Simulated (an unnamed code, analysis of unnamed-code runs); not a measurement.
**F centre in BaF2: optical absorption band against experiment**

Aim: the optical absorption band of the F centre in BaF2, to be set beside the measurement. Set-up: PBE0 with 0.4 exact exchange on PBE structures, 96-site cell, PBE lattice, 420 eV, k: the zone centre alone. The model is a cell of 96 host atoms with 1 F taken out. The excitation energy is a difference of total energies with one electron moved up within one spin channel. The share of exact exchange is raised towards the value that wide-gap hosts need.

What was measured. Vertical absorption energy: 2.03 eV, by optical absorption (quoted in “Electron-hole and exciton processes in CaF2, SrF2, and BaF2 crystals (Review)”, 2024, P.A. Rodnyi, quoting earlier work (2008)). The calculation is set beside it at the end.

Program: the unnamed code. Level of theory: plane-wave PAW DFT, PBE; relaxation of all atoms of a defect supercell. Results are calculated unless marked as measured.

## (1) The starting structure

The cell holds 95 atoms: 32 Ba and 63 F. Cell: a = 12.492 Å, b = 12.492 Å, c = 12.492 Å, α = 90.0°, β = 90.0°, γ = 90.0°. It derives from BaF2 (space group Fm-3m). Nearest the centre at fractional (0.375, 0.375, 0.375): Ba84 at 2.70 Å, Ba49 at 2.70 Å, Ba15 at 2.70 Å, Ba26 at 2.70 Å, F19 at 3.12 Å, F30 at 3.12 Å, F53 at 3.12 Å, F6 at 3.12 Å.

The host's primitive cell comes from a first run (plane-wave PAW DFT, PBE; relaxation of the host's cell and atoms): vectors of 4.417, 4.417 and 4.417 Å. That is 20.31 Å³ an atom, 2.2 % over the diffraction cell's volume. The supercell is built on it.

## (2) Relaxation, charge 0

Every later number rests on the structure around the defect, so the atoms are relaxed at the host's lattice first.

Contents of relax/input.yaml:

```yaml
relax:
  f_tol: 0.02
  max_steps: 80
  escape_saddle: false
crystal:
  lattice:
    - [12.4919824, 0.0, 0.0]
    - [0.0, 12.4919824, 0.0]
    - [0.0, 0.0, 12.4919824]
  atoms:
    - { symbol: Ba, position: [0.0, 0.0, 0.0] }
    - { symbol: Ba, position: [0.0, 0.25, 0.25] }
    - { symbol: Ba, position: [0.25, 0.0, 0.25] }
    - { symbol: Ba, position: [0.25, 0.25, 0.0] }
    - { symbol: F, position: [0.125, 0.125, 0.125] }
    - { symbol: F, position: [0.125, 0.375, 0.375] }
    - { symbol: F, position: [0.375, 0.125, 0.375] }
    - { symbol: F, position: [0.375, 0.375, 0.125] }
    - { symbol: F, position: [0.125, 0.125, 0.375] }
    - { symbol: F, position: [0.125, 0.375, 0.125] }
    - { symbol: F, position: [0.375, 0.125, 0.125] }
[... 3 atom lines left out ...]
    - { symbol: Ba, position: [0.25, 0.25, 0.5] }
    - { symbol: F, position: [0.125, 0.125, 0.625] }
[... 2 atom lines left out ...]
    - { symbol: F, position: [0.375, 0.375, 0.625] }
[... 1 atom line left out ...]
    - { symbol: F, position: [0.125, 0.375, 0.625] }
    - { symbol: F, position: [0.375, 0.125, 0.625] }
    - { symbol: F, position: [0.375, 0.375, 0.875] }
[... 2 atom lines left out ...]
    - { symbol: Ba, position: [0.25, 0.5, 0.25] }
[... 1 atom line left out ...]
    - { symbol: F, position: [0.125, 0.625, 0.125] }
[... 1 atom line left out ...]
    - { symbol: F, position: [0.375, 0.625, 0.375] }
[... 1 atom line left out ...]
    - { symbol: F, position: [0.125, 0.625, 0.375] }
[... 1 atom line left out ...]
    - { symbol: F, position: [0.375, 0.625, 0.125] }
    - { symbol: F, position: [0.375, 0.875, 0.375] }
    - { symbol: Ba, position: [0.0, 0.5, 0.5] }
[... 1 atom line left out ...]
    - { symbol: Ba, position: [0.25, 0.5, 0.75] }
    - { symbol: Ba, position: [0.25, 0.75, 0.5] }
    - { symbol: F, position: [0.125, 0.625, 0.625] }
[... 5 atom lines left out ...]
    - { symbol: F, position: [0.375, 0.625, 0.625] }
[... 2 atom lines left out ...]
    - { symbol: Ba, position: [0.5, 0.25, 0.25] }
[... 2 atom lines left out ...]
    - { symbol: F, position: [0.625, 0.125, 0.125] }
    - { symbol: F, position: [0.625, 0.375, 0.375] }
[... 2 atom lines left out ...]
    - { symbol: F, position: [0.625, 0.125, 0.375] }
    - { symbol: F, position: [0.625, 0.375, 0.125] }
[... 1 atom line left out ...]
    - { symbol: F, position: [0.875, 0.375, 0.375] }
    - { symbol: Ba, position: [0.5, 0.0, 0.5] }
    - { symbol: Ba, position: [0.5, 0.25, 0.75] }
[... 1 atom line left out ...]
    - { symbol: Ba, position: [0.75, 0.25, 0.5] }
    - { symbol: F, position: [0.625, 0.125, 0.625] }
[... 4 atom lines left out ...]
    - { symbol: F, position: [0.625, 0.375, 0.625] }
[... 2 atom lines left out ...]
    - { symbol: Ba, position: [0.5, 0.5, 0.0] }
    - { symbol: Ba, position: [0.5, 0.75, 0.25] }
    - { symbol: Ba, position: [0.75, 0.5, 0.25] }
[... 1 atom line left out ...]
    - { symbol: F, position: [0.625, 0.625, 0.125] }
[... 3 atom lines left out ...]
    - { symbol: F, position: [0.625, 0.625, 0.375] }
[... 3 atom lines left out ...]
    - { symbol: Ba, position: [0.5, 0.5, 0.5] }
[... 3 atom lines left out ...]
    - { symbol: F, position: [0.625, 0.625, 0.625] }
[... 6 atom lines left out ...]
    - { symbol: F, position: [0.875, 0.875, 0.875] }
basis:
  ecutwfc: 420
  xc_grid: 2
hamiltonian:
  xc: pbe
kpoints:
  mp_grid: { grid: [1, 1, 1] }
magnetization:
  spin_polarized: true
  initial_magnetization: 1
  spin_locking: { lock_magnetization: hard }
scf:
  occupations: { method: fermi_dirac, width: 0.01 }
  max_iter: 120
output:
  forces: true
checkpoint:
  write: "../relax.run"
  compress: false
  write_wavefunctions: true
  write_every: 100000
```

Command:

```console
dft run input.yaml --threads 32 --pin off --max-ram 84787MiB --backend cuda --events-out ev --progress --plain --runs-dir out --max-vram 78GiB
```

Numbers of over 12 decimals in the logs are rounded to 6 here.

Output:

```text
Engine: dft, aarch64-unknown-linux-gnu
[...]
Pseudopotential: Ba, paw, valence charge 10, recommended cutoff 420 eV (normal), Ba.paw
Pseudopotential: F, paw, valence charge 7, recommended cutoff 420 eV (normal), F.paw
Functional definition: PBE
[...]
Crystal: 95 atoms, lattice volume = 1949.369 Å³
Basis set: ecut = 420 eV, 38089 PW (Γ), exchange–correlation on 180×180×180 points (8 copies of the dense FFT grid, shifted against one another)
Bands: 476, of which v1, the nominal top of the filled ones, is band 381 counted from 1 (380 counted from 0)
[...]
Space group: P-43m (ITA 215), of the structure as read, at distance tolerance 1.2e-4 Å
[...]
k-points: 1
[...]
Functional: x = pbe(κ = 0.804, μ = 0.219515), c = pbe(β = 0.066725)
SCF iter   1: F=—  HF=-241600.131635 eV  |Δ(HF+E_count)|=         —  Δρ=7.25e-2 (↑7.25e-2 ↓7.18e-2)  dr2=3.70e2  dr2_m=5.29e-2  M=1.000 μB ∫|m|=1.099 μB  Hψ=5422
[...]
SCF 4 converged in 6 iterations: F = -241505.134299 eV  dr2 = 3.36e-8
[...]
relax step   4: F+E_penalty+E_count = -241505.13429940 eV  Δ(F+E_penalty+E_count) = -8.325e-4 eV  max|allowed force component| = 3.787e-3 eV/Å  Δτ_max = 0.0060 Å  (6 SCF iters, accepted)
[...]
SCF converged after 6 iterations
[...]
Magnetization: 1.0000 μB (381.0000 up, 380.0000 down)
Absolute magnetization: 1.0122 μB (∫|ρ↑−ρ↓|, with the PAW one-centre terms)
[...]
Free energy (F): -241505.134299 eV
[...]
Fermi energy:    8.851719 (↑ 9.112082, ↓ 6.082751) eV
--- Per-component energies (eV) ---
[...]
--- Forces (eV/Å), atoms counted from 1 ---
[...]
--- Band table (eV) ---
[...]
--- Relaxed structure (4 steps of the walk, 3 accepted, 0 SCFs on fresh bases) ---
[...]
```

The job ended after 6 s (1 × NVIDIA GB200 with 32 threads of Arm Neoverse V2, shared host; peak memory 1.8 GiB).

The steps of the relaxation:

```csv
step,energy less that of the first step (eV),largest force component (eV/Å)
1,0.0000,0.1497
2,0.2364,0.4534
3,-0.0263,0.0250
4,-0.0272,0.0038
```

Relaxation step 2 was tried and not accepted.

The atoms that moved most (Å):

```csv
atom,dx,dy,dz,length
Ba84,0.027,0.027,0.027,0.047
Ba26,-0.027,0.027,-0.027,0.047
Ba49,0.027,-0.027,-0.027,0.047
Ba15,-0.027,-0.027,0.027,0.047
F16,-0.015,-0.015,0.015,0.026
F52,0.015,-0.015,-0.015,0.026
F28,-0.015,0.015,-0.015,0.026
F88,0.015,0.015,0.015,0.026
```

Neighbours of the ideal centre at the end:

```csv
atom,distance (Å)
Ba84,2.752
Ba26,2.752
Ba15,2.752
Ba49,2.752
F30,3.107
F19,3.107
F53,3.107
F6,3.107
F7,3.107
F8,3.107
```

Numbers from this step:

```
free energy                           : -241505.1343 eV
total moment                          : 1 μB
integral of the absolute spin density : 1.012 μB
spin contamination                    : 3.80e-4
```

The relaxation ends 0.3 meV an atom lower, with a largest force component of 0.0038 eV/Å.

## (3) Ground state

Both spins' levels are needed to pick the two between which the electron moves, so the ground state is solved with empty bands.

This step: plane-wave PAW DFT, PBE0 form with 0.4 exact exchange; single point of a defect supercell on the structure relaxed with PBE.

Contents of ground/input.yaml:

```yaml
crystal:
  lattice:
    - [12.4919824, 0.0, 0.0]
    - [0.0, 12.4919824, 0.0]
    - [0.0, 0.0, 12.4919824]
  atoms:
    - { symbol: Ba, position: [3.5347e-05, 3.5347e-05, 3.5347e-05] }
    - { symbol: Ba, position: [0.000271989, 0.250067479, 0.250067479] }
[... 3 atom lines left out ...]
    - { symbol: F, position: [0.126252689, 0.375, 0.375] }
    - { symbol: F, position: [0.375, 0.126252689, 0.375] }
    - { symbol: F, position: [0.375, 0.375, 0.126252689] }
[... 6 atom lines left out ...]
    - { symbol: Ba, position: [0.247810474, 0.247810474, 0.502189526] }
[... 3 atom lines left out ...]
    - { symbol: F, position: [0.375, 0.375, 0.623747311] }
[... 6 atom lines left out ...]
    - { symbol: Ba, position: [0.247810474, 0.502189526, 0.247810474] }
[... 3 atom lines left out ...]
    - { symbol: F, position: [0.375, 0.623747311, 0.375] }
[... 18 atom lines left out ...]
    - { symbol: Ba, position: [0.502189526, 0.247810474, 0.247810474] }
[... 3 atom lines left out ...]
    - { symbol: F, position: [0.623747311, 0.375, 0.375] }
[... 2 atom lines left out ...]
    - { symbol: F, position: [0.625456203, 0.124543797, 0.374417729] }
[... 23 atom lines left out ...]
    - { symbol: F, position: [0.625456203, 0.625456203, 0.375582271] }
[... 3 atom lines left out ...]
    - { symbol: Ba, position: [0.502189526, 0.502189526, 0.502189526] }
[... 10 atom lines left out ...]
    - { symbol: F, position: [0.875, 0.875, 0.875] }
basis:
  ecutwfc: 420
  xc_grid: 2
hamiltonian:
  xc: { preset: pbe0, exx: 0.4 }
kpoints:
  mp_grid: { grid: [1, 1, 1] }
magnetization:
  spin_polarized: true
  initial_magnetization: 1
  spin_locking: { lock_magnetization: hard }
scf:
  occupations: { method: fermi_dirac, width: 0.01 }
  max_iter: 120
  n_extra_bands: 30
  lower_state_search: "off"
output:
  forces: true
  eigenvalues: true
checkpoint:
  read: "../relax.run"
  write: "../ground.run"
  compress: false
  write_wavefunctions: true
  write_every: 100000
```

Output:

```text
Warning: the band count 411 (scf.n_extra_bands) hosts the net moment |M| = 1.0000 μB (N_el = 761) but caps the reachable moment at 2·n_bands − N_el = 61.0000 μB, below the 476 bands that the automatic [...]
Warning: checkpoint.read: hamiltonian.xc differs: saved pbe, current {"exchange":"pbe","correlation":"pbe","exx":{"coeff":0.4,"omega":null}}; the SCF iterates under this deck's functional from the sav [...]
[...]
Crystal: 95 atoms, lattice volume = 1949.369 Å³
Basis set: ecut = 420 eV, 38089 PW (Γ), exchange–correlation on 180×180×180 points (8 copies of the dense FFT grid, shifted against one another)
Bands: 411, of which v1, the nominal top of the filled ones, is band 381 counted from 1 (380 counted from 0)
[...]
SCF 4 converged in 6 iterations: F = -241698.822527 eV  dr2 = 5.27e-11
[...]
hybrid outer 3: dexx = +1.002e-7 eV, tail = 1.59e-9 eV, Δε = 1.22e-4 eV (about 3.86e-6 eV left of the loop's levels), ΔF = 2.76e-5 eV/Å (tail 2.96e-5)
[...]
hybrid SCF converged: 3 outer / 22 inner (+5 warm-up), last move |dexx| = 1.00e-7 eV, tail = 1.59e-9 eV
Magnetization: 1.0000 μB (381.0000 up, 380.0000 down)
Absolute magnetization: 1.0212 μB (∫|ρ↑−ρ↓|, with the PAW one-centre terms)
[...]
Free energy (F): -241698.822527 eV
[...]
Fermi energy:    8.865624 (↑ 9.122329, ↓ 5.083620) eV
[...]
--- Forces (eV/Å), atoms counted from 1 ---
[...]
--- Band table (eV) ---
[...]
```

It took 28 s on 1 × NVIDIA GB200 with 32 threads; peak memory 2.7 GiB; 62 s of CPU time.

This step gave:

* free energy: -241698.8225 eV
* total moment: 1 μB
* integral of the absolute spin density: 1.021 μB
* spin contamination: 2.68e-4

## (4) Ground state at the level of the structure

The ground state is solved at the level of the structure too, which shows how far its levels are spread.

This step: plane-wave PAW DFT, PBE; single point of a defect supercell.

ground_geo/input.yaml, as its differences from ground/input.yaml of step 3:

```diff
@@ -36,3 +36,3 @@
 hamiltonian:
-  xc: { preset: pbe0, exx: 0.4 }
+  xc: pbe
 kpoints:
@@ -51,5 +51,6 @@
   eigenvalues: true
+  eigenstates: { localisation: true }
 checkpoint:
   read: "../relax.run"
-  write: "../ground.run"
+  write: "../ground_geo.run"
   compress: false
```

Output:

```text
[...]
Crystal: 95 atoms, lattice volume = 1949.369 Å³
Basis set: ecut = 420 eV, 38089 PW (Γ), exchange–correlation on 180×180×180 points (8 copies of the dense FFT grid, shifted against one another)
Bands: 411, of which v1, the nominal top of the filled ones, is band 381 counted from 1 (380 counted from 0)
[...]
k-points: 1
[...]
SCF iter   2: F=-241505.134299 eV  HF=-241505.134299 eV  |Δ(HF+E_count)|=   8.73e-9  Δρ=4.17e-7 (↑4.17e-7 ↓3.82e-7)  dr2=2.17e-8  dr2_m=9.70e-11  M=1.000 μB ∫|m|=1.010 μB  Hψ=1520
SCF 1 converged in 2 iterations: F = -241505.134299 eV  dr2 = 2.17e-8
[...]
SCF converged after 2 iterations
[...]
Magnetization: 1.0000 μB (381.0000 up, 380.0000 down)
Absolute magnetization: 1.0122 μB (∫|ρ↑−ρ↓|, with the PAW one-centre terms)
[...]
Free energy (F): -241505.134299 eV
[...]
Fermi energy:    8.851704 (↑ 9.112075, ↓ 6.082743) eV
[...]
--- Forces (eV/Å), atoms counted from 1 ---
[...]
--- Band table (eV) ---
[...]
```

It took 2.3 s on 1 × NVIDIA GB200 with 32 threads; peak memory 1.8 GiB; 14 s of CPU time.

Read from the output:

| Quantity | Value |
| --- | --- |
| free energy | -241505.1343 eV |
| total moment | 1 μB |
| integral of the absolute spin density | 1.012 μB |
| spin contamination | 3.80e-4 |

States next to the filling edge at the first k-point, on the run's own zero (eigenstates.tsv). The participation number counts the atoms that a state is spread over, of 95; bands count from 0.

```csv
spin,band,energy (eV),occupation,participation,largest share on,share
down,374,2.887,1.00,47.9,F8,0.04
down,375,2.887,1.00,45.4,F68,0.04
down,376,2.887,1.00,47.9,F19,0.04
down,377,2.890,1.00,45.7,F59,0.05
down,378,2.890,1.00,45.9,F23,0.05
down,379,2.890,1.00,42.4,F35,0.06
down,380,9.255,0.00,25.5,Ba15,0.08
down,381,9.977,0.00,44.6,Ba15,0.06
down,382,10.082,0.00,61.9,Ba15,0.05
down,383,10.082,0.00,57.1,Ba49,0.05
down,384,10.082,0.00,58.9,Ba15,0.05
up,375,2.886,1.00,47.6,F66,0.04
up,376,2.886,1.00,48.5,F33,0.04
up,377,2.889,1.00,46.2,F35,0.05
up,378,2.889,1.00,46.6,F59,0.05
up,379,2.889,1.00,42.3,F23,0.06
up,380,8.448,1.00,10.3,Ba15,0.14
up,381,9.776,0.00,86.9,Ba15,0.02
up,382,10.027,0.00,39.0,Ba15,0.07
up,383,10.027,0.00,40.4,Ba49,0.07
up,384,10.027,0.00,39.6,Ba84,0.07
up,385,10.312,0.00,57.7,Ba62,0.04
```

Under PBE at the zone centre alone, the highest filled state is spin up, spread over 10 of 95 atoms, and the lowest empty one, 0.81 eV above it, is spin down, spread over 25 of 95 atoms.

The atoms' spheres hold 0.15 of the 1 μB, none over 0.03 μB.

## (5) Excited state at the ground state's structure

One electron is moved to the upper level and held there by its overlap; at the ground state's structure the energy difference is the vertical absorption.

This step: plane-wave PAW DFT, PBE0 form with 0.4 exact exchange; single point of a defect supercell on the structure relaxed with PBE.

excited/input.yaml, as its differences from ground_geo/input.yaml of step 4:

```diff
@@ -36,3 +36,3 @@
 hamiltonian:
-  xc: pbe
+  xc: { preset: pbe0, exx: 0.4 }
 kpoints:
@@ -44,4 +44,9 @@
 scf:
-  occupations: { method: fermi_dirac, width: 0.01 }
-  max_iter: 120
+  occupations:
+    method: fermi_dirac
+    width: 0.01
+    excite:
+      from: { channel: up, k: 0, band: v1, track: overlap }
+      to: { channel: up, k: 0, band: [c2, c4], track: overlap }
+  max_iter: 150
   n_extra_bands: 30
@@ -50,7 +55,5 @@
   forces: true
-  eigenvalues: true
-  eigenstates: { localisation: true }
 checkpoint:
-  read: "../relax.run"
-  write: "../ground_geo.run"
+  read: "../ground.run"
+  write: "../excited.run"
   compress: false
```

Output:

```text
[...]
Warning: checkpoint.read: where the exact-exchange loop starts from the saved orbitals it accepts no state on its first cycle, because this run fills its levels by another recipe than the state's run  [...]
[...]
Crystal: 95 atoms, lattice volume = 1949.369 Å³
Basis set: ecut = 420 eV, 38089 PW (Γ), exchange–correlation on 180×180×180 points (8 copies of the dense FFT grid, shifted against one another)
Bands: 411, of which v1, the nominal top of the filled ones, is band 381 counted from 1 (380 counted from 0)
[...]
Magnetization: 1.0000 μB (381.0000 up, 380.0000 down)
Absolute magnetization: 1.0180 μB (∫|ρ↑−ρ↓|, with the PAW one-centre terms)
[...]
Free energy (F): -241696.282057 eV
[...]
Fermi energy:    4.646130 (↑ 5.386561, ↓ 4.643397) eV  (of the remaining states, beside the excitation)
[...]
--- Forces (eV/Å), atoms counted from 1 ---
[...]
--- Band table (eV) ---
[...]
```

Run time: 26 s. Hardware: 1 × NVIDIA GB200 with 32 threads; peak memory 2.9 GiB; 67 s of CPU time.

This step gave:

```yaml
free_energy: -241696.2821 eV
total_moment: 1 μB
integral_of_the_absolute_spin_density: 1.018 μB
spin_contamination: 2.84e-4
```

## (6) Results

| Property | Result |
| --- | --- |
| difference of the two Kohn-Sham levels | 3.88 eV |
| vertical absorption energy | 2.54 eV |
| time of the whole chain | 64 s on 32 threads and a graphics card |

What this shows: Vertical absorption energy: computed 2.54 eV, measured 2.03 eV; 0.51 eV above the measurement. The measured peak is a vertical transition broadened by phonons. Limits: the structure comes from another functional than the final numbers.

[Logs are printed without paths, hosts, clocks, repeated set-up lines and the standing remarks that a program may print on its own settings, such as how far it seeks lower states.]

[Hosts, paths, dates, database ids (printed as entryN), source tags and the programs' standing remarks are cut or masked in the printed files.]

[For some hosts the program warned that the k-mesh of the response run may be too coarse for force constants and the static dielectric constant; such warnings are not shown here.]
